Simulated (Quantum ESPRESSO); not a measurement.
# CaS (Oldhamite): potentials for phonons, part 2 of 3

Wanted: the same phonon run on CaS (Oldhamite) at several levels.

Quantum ESPRESSO 7.5; DFT LDA, scalar-relativistic, plane waves, PseudoDojo norm-conserving pseudopotentials.

So far. Step 2 (A probe with smearing): A gap of 2.1 eV opens on this mesh, so the crystal is taken as an insulator; the start stands at -4.0 GPa. Step 4 (Self-consistent run for the response): The cell stands at -0.071 GPa, close enough for phonons. The relaxed cell has a = 5.560 Å (conventional setting).

The database entry behind the starting cell differs from later determinations by our own check (0.1 to 0.3 % short, probably kX units), so it need not match the best structure at ambient conditions.

## (5) Linear response at Γ

At q = 0 one unit cell holds all displacements; symmetry groups them into irreducible representations that are solved one by one. The response to a field gives ε∞ and the Born charges, which polar modes need.

Contents of ph.in:

```
phonons
&INPUTPH
  prefix = 'x'
  outdir = './tmp'
  fildyn = 'g.dyn'
  tr2_ph = 1.0d-18
  epsil  = .true.
/
0.000000000000 0.000000000000 0.000000000000
```

Launch:

```bash
$ OMP_NUM_THREADS=1 mpirun -n 4 ph.x -nk 4 -in ph.in > ph.out
```

Output:

```text
[banners, grids, parts of the stress and lines that vanish by symmetry left out]
[banner, memory and clock lines left out]
Program PHONON v.7.5

     ./tmp/x.save/

     IMPORTANT: XC functional enforced from input :
     Exchange-correlation= PW
                           (   1   4   0   0   0   0   0)
     Any further DFT definition will be discarded
     Please, verify this is what you really want

     G-vector sticks info

     Reading collected, re-writing distributed wavefunctions in ./tmp/

     Number and degeneracy of irreps per q-point
       N         xq(1)         xq(2)         xq(3)   N irreps
       1   0.000000000   0.000000000   0.000000000       2
        3   3

     Calculation of q =    0.0000000   0.0000000   0.0000000

     phonons

     bravais-lattice index     =            0
     lattice parameter (alat)  =       7.4298  a.u.
     unit-cell volume          =     290.0173 (a.u.)^3
     number of atoms/cell      =            2
     number of atomic types    =            2
     kinetic-energy cut-off    =      60.0000  Ry
     charge density cut-off    =     240.0000  Ry
     convergence threshold     =      1.0E-18
     beta                      =       0.7000
     number of iterations used =            4
     Exchange-correlation= PW
                           (   1   4   0   0   0   0   0)

     celldm(1)=    7.42984  celldm(2)=    0.00000  celldm(3)=    0.00000
     celldm(4)=    0.00000  celldm(5)=    0.00000  celldm(6)=    0.00000

     crystal axes: (cart. coord. in units of alat)
               a(1) = (  0.0000  0.7071  0.7071 )
               a(2) = (  0.7071  0.0000  0.7071 )
               a(3) = (  0.7071  0.7071  0.0000 )

     reciprocal axes: (cart. coord. in units 2 pi/alat)
               b(1) = ( -0.7071  0.7071  0.7071 )
               b(2) = (  0.7071 -0.7071  0.7071 )
               b(3) = (  0.7071  0.7071 -0.7071 )

     Atoms inside the unit cell:

     Cartesian axes

     site n.  atom      mass           positions (alat units)
        1  Ca     40.0780   tau(    1) = (    0.00000    0.00000    0.00000  )
        2  S      32.0600   tau(    2) = (    0.70711    0.70711    0.70711  )

     Computing dynamical matrix for
                    q = (   0.0000000   0.0000000   0.0000000 )

     49 Sym.Ops. (with q -> -q+G )

     G cutoff =  335.5914  (  18149 G-vectors)     FFT grid: ( 40, 40, 40)
     number of k points=    29
                       cart. coord. in units 2pi/alat
        k(    1) = (   0.0000000   0.0000000   0.0000000), wk =   0.0039062
        k(    2) = (   0.0883883   0.0883883  -0.0883883), wk =   0.0312500
        k(    3) = (   0.1767767   0.1767767  -0.1767767), wk =   0.0312500
        [... further k-points left out ...]

     PseudoPot. # 1 for Ca read from file:
     ./pseudo/Ca.upf
     Pseudo is Norm-conserving + core correction, Zval = 10.0
     Using radial grid of 1724 points,  6 beta functions with:
                l(1) =   0
                l(2) =   0
                l(3) =   1
                l(4) =   1
                l(5) =   2
                l(6) =   2

     PseudoPot. # 2 for S  read from file:
     ./pseudo/S.upf
     Pseudo is Norm-conserving + core correction, Zval =  6.0
     Using radial grid of 1132 points,  6 beta functions with:
                l(1) =   0
                l(2) =   0
                l(3) =   1
                l(4) =   1
                l(5) =   2
                l(6) =   2

     Mode symmetry, O_h (m-3m)  point group:

     Electric field:
     Dielectric constant
     Born effective charges as d Force / d E

     Atomic displacements:
     There are    2 irreducible representations

     Representation     1      3 modes -  To be done

     Representation     2      3 modes -  To be done

     Alpha used in Ewald sum =   2.4000

     Electric Fields Calculation

      iter #   1   av.it.:   8.0
      thresh= 1.000E-02 alpha_mix =  0.700 |ddv_scf|^2 =  2.451E-07

      iter #   2   av.it.:  14.0
      thresh= 4.951E-05 alpha_mix =  0.700 |ddv_scf|^2 =  3.229E-08

      iter #   3   av.it.:  13.4
      thresh= 1.797E-05 alpha_mix =  0.700 |ddv_scf|^2 =  2.534E-10

      iter #   4   av.it.:  14.1
      thresh= 1.592E-06 alpha_mix =  0.700 |ddv_scf|^2 =  2.173E-11

      iter #   5   av.it.:  14.0
      thresh= 4.662E-07 alpha_mix =  0.700 |ddv_scf|^2 =  3.157E-13

      iter #   6   av.it.:  13.6
      thresh= 5.619E-08 alpha_mix =  0.700 |ddv_scf|^2 =  1.057E-15

      iter #   7   av.it.:  13.8
      thresh= 3.251E-09 alpha_mix =  0.700 |ddv_scf|^2 =  4.668E-17

      iter #   8   av.it.:  13.9
      thresh= 6.833E-10 alpha_mix =  0.700 |ddv_scf|^2 =  5.976E-20

     End of electric fields calculation

          Dielectric constant in cartesian axis

          (       5.428408121      -0.000000000      -0.000000000 )
          (      -0.000000000       5.428408121      -0.000000000 )
          (      -0.000000000      -0.000000000       5.428408121 )

          Effective charges (d Force / dE) in cartesian axis without acoustic sum rule applied (asr)

           atom    1  Ca    Mean Z*:        2.35679
      Ex  (        2.35679        0.00000        0.00000 )
      Ey  (        0.00000        2.35679        0.00000 )
      Ez  (        0.00000        0.00000        2.35679 )
           atom    2  S     Mean Z*:       -2.36073
      Ex  (       -2.36073       -0.00000       -0.00000 )
      Ey  (       -0.00000       -2.36073        0.00000 )
      Ez  (       -0.00000       -0.00000       -2.36073 )

          Effective charges Sum: Mean:       -0.00394
             -0.00394        0.00000       -0.00000
              0.00000       -0.00394        0.00000
             -0.00000        0.00000       -0.00394

          Effective charges (d Force / dE) in cartesian axis with asr applied:
           atom    1  Ca    Mean Z*:        2.35876
      E*x (        2.35876        0.00000        0.00000 )
      E*y (        0.00000        2.35876        0.00000 )
      E*z (        0.00000        0.00000        2.35876 )
           atom    2  S     Mean Z*:       -2.35876
      E*x (       -2.35876       -0.00000       -0.00000 )
      E*y (       -0.00000       -2.35876       -0.00000 )
      E*z (       -0.00000       -0.00000       -2.35876 )

     Representation #   1 modes #   1   2   3

     Self-consistent Calculation

      iter #   1   av.it.:   7.0
      thresh= 1.000E-02 alpha_mix =  0.700 |ddv_scf|^2 =  1.915E-07

      iter #   2   av.it.:  14.0
      thresh= 4.376E-05 alpha_mix =  0.700 |ddv_scf|^2 =  3.054E-08

      iter #   3   av.it.:  14.0
      thresh= 1.748E-05 alpha_mix =  0.700 |ddv_scf|^2 =  3.031E-10

      iter #   4   av.it.:  14.1
      thresh= 1.741E-06 alpha_mix =  0.700 |ddv_scf|^2 =  1.585E-11

      iter #   5   av.it.:  14.2
      thresh= 3.982E-07 alpha_mix =  0.700 |ddv_scf|^2 =  1.968E-13

      iter #   6   av.it.:  14.0
      thresh= 4.436E-08 alpha_mix =  0.700 |ddv_scf|^2 =  7.900E-16

[...]
End of self-consistent calculation

     Convergence has been achieved

     Representation #   2 modes #   4   5   6

     Self-consistent Calculation

[...]
iter #   2   av.it.:  14.7
      thresh= 1.134E-04 alpha_mix =  0.700 |ddv_scf|^2 =  2.382E-07

      iter #   3   av.it.:  14.6
      thresh= 4.881E-05 alpha_mix =  0.700 |ddv_scf|^2 =  1.627E-09

      iter #   4   av.it.:  14.2
      thresh= 4.034E-06 alpha_mix =  0.700 |ddv_scf|^2 =  6.489E-11

      iter #   5   av.it.:  14.7
      thresh= 8.055E-07 alpha_mix =  0.700 |ddv_scf|^2 =  1.292E-12

      iter #   6   av.it.:  14.2
      thresh= 1.137E-07 alpha_mix =  0.700 |ddv_scf|^2 =  1.958E-15

      iter #   7   av.it.:  13.9
      thresh= 4.425E-09 alpha_mix =  0.700 |ddv_scf|^2 =  7.735E-17

      iter #   8   av.it.:  14.3
      thresh= 8.795E-10 alpha_mix =  0.700 |ddv_scf|^2 =  1.924E-20

     End of self-consistent calculation

     Convergence has been achieved

     Number of q in the star =    1
     List of q in the star:
          1   0.000000000   0.000000000   0.000000000

          Dielectric constant in cartesian axis

          (       5.428408121      -0.000000000      -0.000000000 )
          (      -0.000000000       5.428408121      -0.000000000 )
          (      -0.000000000      -0.000000000       5.428408121 )

          Effective charges (d Force / dE) in cartesian axis without acoustic sum rule applied (asr)

           atom    1  Ca    Mean Z*:        2.35679
      Ex  (        2.35679        0.00000        0.00000 )
      Ey  (        0.00000        2.35679        0.00000 )
      Ez  (        0.00000        0.00000        2.35679 )
           atom    2  S     Mean Z*:       -2.36073
      Ex  (       -2.36073       -0.00000       -0.00000 )
      Ey  (       -0.00000       -2.36073        0.00000 )
      Ez  (       -0.00000       -0.00000       -2.36073 )

          Effective charges Sum: Mean:       -0.00394
             -0.00394        0.00000       -0.00000
              0.00000       -0.00394        0.00000
             -0.00000        0.00000       -0.00394

          Effective charges (d Force / dE) in cartesian axis with asr applied:
           atom    1  Ca    Mean Z*:        2.35876
      E*x (        2.35876        0.00000        0.00000 )
      E*y (        0.00000        2.35876        0.00000 )
      E*z (        0.00000        0.00000        2.35876 )
           atom    2  S     Mean Z*:       -2.35876
      E*x (       -2.35876       -0.00000       -0.00000 )
      E*y (       -0.00000       -2.35876       -0.00000 )
      E*z (       -0.00000       -0.00000       -2.35876 )

     Diagonalizing the dynamical matrix

     q = (    0.000000000   0.000000000   0.000000000 )

 **************************************************************************
     freq (    1) =       0.039259 [THz] =       1.309531 [cm-1]
     freq (    2) =       0.039259 [THz] =       1.309531 [cm-1]
     freq (    3) =       0.039259 [THz] =       1.309531 [cm-1]
     freq (    4) =       7.288114 [THz] =     243.105320 [cm-1]
     freq (    5) =       7.288114 [THz] =     243.105320 [cm-1]
     freq (    6) =       7.288114 [THz] =     243.105320 [cm-1]
 **************************************************************************

     Mode symmetry, O_h (m-3m)  point group:

     freq (   1-   3) =          1.3  [cm-1]   --> T_1u G_15  G_4- I
     freq (   4-   6) =        243.1  [cm-1]   --> T_1u G_15  G_4- I
```

It took 73 s on 4 MPI ranks of Arm Neoverse V2, shared host; 4.8 min of CPU time.

This step gave:

```yaml
miss_of_the_charge_sum_rule: 0.003940 e
largest_acoustic_frequency_at_the_zone_centre_before_the_sum_rule: 1.31 cm⁻¹
highest_optical_zone_centre_mode_no_lo_to_term: 243.1 cm⁻¹
lowest_optical_zone_centre_mode: 243.1 cm⁻¹
mean_high_frequency_dielectric_constant: 5.428
largest_born_charge_in_size_third_of_the_trace: 2.361 e
```

Born charge (rows field, columns displacement), before the sum rule (e), principal values of the symmetric part by kind of site:

| atom | atoms with these values | low | middle | high | mean |
| --- | --- | --- | --- | --- | --- |
| Ca1 | 1 | 2.36 | 2.36 | 2.36 | 2.36 |
| S2 | 1 | -2.36 | -2.36 | -2.36 | -2.36 |

In full for S2:

```
-2.36  0.00  0.00
 0.00 -2.36  0.00
 0.00  0.00 -2.36
```

High-frequency dielectric tensor:

```
5.43 0.00 0.00
0.00 5.43 0.00
0.00 0.00 5.43
```

The acoustic modes at Γ come out as far as 1.3 cm⁻¹ from zero, where they should vanish, a small numerical error; the Born charges miss their sum rule by 0.0039 e, which is good.

## (6) Zone-centre analysis

A rigid shift of the crystal must cost nothing, but grids and finite bases break this; the acoustic sum rule is imposed before the matrix is diagonalised again. With Born charges the intensities follow, and the static dielectric tensor.

Contents of dynmat.in:

```
&INPUT
  fildyn = 'g.dyn'
  asr    = 'simple'
  fileig = 'dynmat.eig'
  lperm  = .true.
/
```

Launch:

```bash
$ dynmat.x -in dynmat.in > dynmat.out
```

Output:

```text
[banner, memory and clock lines left out]
Program DYNMAT v.7.5

     Reading Dynamical Matrix from file g.dyn
     ...Force constants read
     ...epsilon and Z* read
     A direction for q was not specified:TO-LO splitting will be absent

     Polarizability (A^3 units)
     multiply by 0.403855 for Clausius-Mossotti correction
        15.144856   -0.000000   -0.000000
        -0.000000   15.144856   -0.000000
        -0.000000   -0.000000   15.144856

     IR activities are in (D/A)^2/amu units

# mode   [cm-1]    [THz]      IR
    1      0.00    0.0000    0.0000
    2      0.00    0.0000    0.0000
    3      0.00    0.0000    0.0000
    4    243.10    7.2880    7.2066
    5    243.10    7.2880    7.2066
    6    243.10    7.2880    7.2066

Electronic dielectric permittivity tensor (relative, adimensional)
         5.428408   -0.000000   -0.000000
        -0.000000    5.428408   -0.000000
        -0.000000   -0.000000    5.428408

 ... with zone-center polar mode contributions
        11.480112    0.000000    0.000000
         0.000000   11.480112    0.000000
         0.000000    0.000000   11.480112
```

Elapsed: 0.47 s, on 1 thread.

Read from the output:

```yaml
mean_static_dielectric_constant: 11.48
```

Unit eigenvectors of the mass-weighted matrix after the sum rule; no LO-TO term. Modes at Γ, with each element's share of the kinetic energy:

| mode | frequency (cm⁻¹) | symmetry | Ca % | S % |
| --- | --- | --- | --- | --- |
| 1 | 0.0 | acoustic | 56 | 44 |
| 2 | 0.0 | acoustic | 56 | 44 |
| 3 | 0.0 | acoustic | 56 | 44 |
| 4 | 243.1 | T1u | 44 | 56 |
| 5 | 243.1 | T1u | 44 | 56 |
| 6 | 243.1 | T1u | 44 | 56 |

Displacements in mode 5 (243.1 cm⁻¹), the largest set to 1:
```
Ca1  0.00  0.00 -0.80
S2   0.00  0.00  1.00
```

Degenerate modes summed, no LO-TO term. Infrared lines, with heights relative to the strongest:

| position (cm⁻¹) | lines merged | label | IR intensity, relative |
| --- | --- | --- | --- |
| 243 | 3 | T1u | 100 |

Static dielectric tensor (ions relaxed, fixed cell):

```
11.48  0.00  0.00
 0.00 11.48  0.00
 0.00  0.00 11.48
```

The rule moves no optical mode by more than 0.1 cm⁻¹.

## (7) The LO-TO splitting (1 0 0)

A longitudinal polar mode sets up a macroscopic field that stiffens it; the term hangs on the direction from which q goes to zero.

Contents of dynmat.in:

```
&INPUT
  fildyn = 'g.dyn'
  asr    = 'simple'
  fileig = 'dynmat.eig'
  q(1)   = 1.0
  q(2)   = 0.0
  q(3)   = 0.0
/
```

Launch:

```bash
$ dynmat.x -in dynmat.in > dynmat.out
```

Output:

```text
[banner, memory and clock lines left out]
Program DYNMAT v.7.5

     Reading Dynamical Matrix from file g.dyn
     ...Force constants read
     ...epsilon and Z* read

     Polarizability (A^3 units)
     multiply by 0.403855 for Clausius-Mossotti correction
        15.144856   -0.000000   -0.000000
        -0.000000   15.144856   -0.000000
        -0.000000   -0.000000   15.144856

     IR activities are in (D/A)^2/amu units

# mode   [cm-1]    [THz]      IR
    1     -0.00   -0.0000    0.0000
    2     -0.00   -0.0000    0.0000
    3      0.00    0.0000    0.0000
    4    243.10    7.2880    7.2066
    5    243.10    7.2880    7.2066
    6    353.53   10.5986    7.2066
```

Wall time 0.47 s (1 thread).

Numbers from this step:

```yaml
highest_mode_moved_by_the_lo_to_term: 353.5 cm⁻¹
```

Zone-centre frequencies as printed; negative means imaginary. Modes:

| mode | frequency (cm⁻¹) |
| --- | --- |
| 1 | 0 |
| 2 | 0 |
| 3 | 0 |
| 4 | 243.1 |
| 5 | 243.1 |
| 6 | 353.5 |

The field moves one mode, from 243 to 354 cm⁻¹; the others stay.

## (8) Relaxing the cell and atoms, LDA, GBRV ultrasoft

Each level has its own equilibrium cell, and frequencies belong to that cell.

The potential files change with the level, under the same file names as before.

This step: DFT LDA, scalar-relativistic, plane waves, GBRV ultrasoft pseudopotentials (Quantum ESPRESSO 7.5).

Contents of relax.in:

```
&CONTROL
  calculation   = 'vc-relax'
  prefix        = 'x'
  outdir        = './tmp'
  pseudo_dir    = './pseudo'
  tprnfor       = .true.
  tstress       = .true.
  forc_conv_thr = 2.0d-05
  etot_conv_thr = 1.0d-07
  nstep         = 40
/
&SYSTEM
  ibrav       = 0
  nat         = 2
  ntyp        = 2
  ecutwfc     = 40.0
  ecutrho     = 240.0
  occupations = 'fixed'
  nbnd        = 10
/
&ELECTRONS
  conv_thr         = 1.0d-11
  mixing_beta      = 0.7
  electron_maxstep = 100
/
&IONS
/
&CELL
  press_conv_thr = 0.2
/
ATOMIC_SPECIES
 Ca     40.0780  Ca.upf
 S      32.0600  S.upf
CELL_PARAMETERS angstrom
     0.000000000    2.780134381    2.780134381
     2.780134381    0.000000000    2.780134381
     2.780134381    2.780134381    0.000000000
ATOMIC_POSITIONS crystal
 Ca     0.000000000   0.000000000   0.000000000
 S      0.500000000   0.500000000   0.500000000
K_POINTS automatic
 8 8 8 0 0 0
```

Launch:

```bash
$ OMP_NUM_THREADS=1 mpirun -n 4 pw.x -nk 4 -in relax.in > relax.out
```

Output:

```text
[banners, grids, parts of the stress and lines that vanish by symmetry left out]
[banner, memory and clock lines left out]
Program PWSCF v.7.5

[...]
kinetic-energy cutoff     =      40.0000  Ry
     charge density cutoff     =     240.0000  Ry
     scf convergence threshold =      1.0E-11
[...]
energy convergence thresh.=      1.0E-07
     force convergence thresh. =      2.0E-05
     press convergence thresh. =      2.0E-01
     Exchange-correlation=  SLA  PZ   NOGX NOGC
                           (   1   1   0   0   0   0   0)
[...]
48 Sym. Ops., with inversion, found
[...]
number of k points=    29
[...]
End of self-consistent calculation
[...]
highest occupied, lowest unoccupied level (ev):     6.5755    8.5442
!    total energy              =     -99.33342567 Ry
[...]
convergence has been achieved in  12 iterations
[...]
press convergence thresh. =      2.0E-01
     Exchange-correlation=  SLA  PZ   NOGX NOGC
                           (   1   1   0   0   0   0   0)
[...]
48 Sym. Ops., with inversion, found
[...]
number of k points=    29
[...]
c_bands:  1 eigenvalues not converged
     c_bands:  1 eigenvalues not converged
     c_bands:  1 eigenvalues not converged
     c_bands:  1 eigenvalues not converged
[...]
End of self-consistent calculation
[...]
highest occupied, lowest unoccupied level (ev):     6.5571    8.5304
!    total energy              =     -99.33342776 Ry
[...]
convergence has been achieved in  14 iterations
[...]
atom    1 type  1   force =     0.00000000    0.00000000    0.00000000
     atom    2 type  2   force =    -0.00000000    0.00000000   -0.00000000
     Total force =     0.000000     Total SCF correction =     0.000000
[...]
total   stress  (Ry/bohr**3)                   (kbar)     P=       -0.00
[...]
XML data file, charge density, pseudopotentials, collected wavefunctions
```

Elapsed: 12 s, on 4 MPI ranks; 47 s of CPU time.

Little changed from the start: no atom moved by 0.005 Å and no cell edge by 0.1 %.

This step gave:

- volume per atom: 21.52 Å³
- pressure: 0 GPa
- gap on the k-mesh: 1.973 eV

## (9) Ground state, LDA, GBRV ultrasoft

Contents of scf.in:

```
&CONTROL
  calculation = 'scf'
  prefix      = 'x'
  outdir      = './tmp'
  pseudo_dir  = './pseudo'
  tprnfor     = .true.
  tstress     = .true.
/
&SYSTEM
  ibrav       = 0
  nat         = 2
  ntyp        = 2
  ecutwfc     = 40.0
  ecutrho     = 240.0
  occupations = 'fixed'
  nbnd        = 10
/
&ELECTRONS
  conv_thr         = 1.0d-12
  mixing_beta      = 0.7
  electron_maxstep = 100
/
ATOMIC_SPECIES
 Ca     40.0780  Ca.upf
 S      32.0600  S.upf
CELL_PARAMETERS angstrom
     0.000000000    2.781646396    2.781646396
     2.781646396    0.000000000    2.781646396
     2.781646396    2.781646396    0.000000000
ATOMIC_POSITIONS crystal
 Ca     0.000000000   0.000000000   0.000000000
 S      0.500000000   0.500000000   0.500000000
K_POINTS automatic
 8 8 8 0 0 0
```

Launch:

```bash
$ OMP_NUM_THREADS=1 mpirun -n 4 pw.x -nk 4 -in scf.in > scf.out
```

Output:

```text
[banners, grids, parts of the stress and lines that vanish by symmetry left out]
[banner, memory and clock lines left out]
Program PWSCF v.7.5

[...]
kinetic-energy cutoff     =      40.0000  Ry
     charge density cutoff     =     240.0000  Ry
     scf convergence threshold =      1.0E-12
[...]
Exchange-correlation=  SLA  PZ   NOGX NOGC
                           (   1   1   0   0   0   0   0)
[...]
48 Sym. Ops., with inversion, found
[...]
number of k points=    29
[...]
c_bands:  1 eigenvalues not converged
[...]
End of self-consistent calculation
[...]
highest occupied, lowest unoccupied level (ev):     6.5571    8.5304
!    total energy              =     -99.33342776 Ry
[...]
convergence has been achieved in  11 iterations
[...]
atom    1 type  1   force =    -0.00000000   -0.00000000    0.00000000
     atom    2 type  2   force =    -0.00000000   -0.00000000    0.00000000
     Total force =     0.000000     Total SCF correction =     0.000000
[...]
total   stress  (Ry/bohr**3)                   (kbar)     P=       -0.00
[...]
XML data file, charge density, pseudopotentials, collected wavefunctions
```

Run time: 3.5 s. Hardware: 4 MPI ranks; 14 s of CPU time.

(Continued in part 3 of 3.)

[Host names and launcher messages were left out of these logs when they were recorded.]

[Logs are printed without paths, hosts, clocks, repeated set-up lines and the standing remarks that a program may print on its own settings, such as how far it seeks lower states.]

[Hosts, paths, dates, database ids (printed as entryN), source tags and the programs' standing remarks are cut or masked in the printed files.]
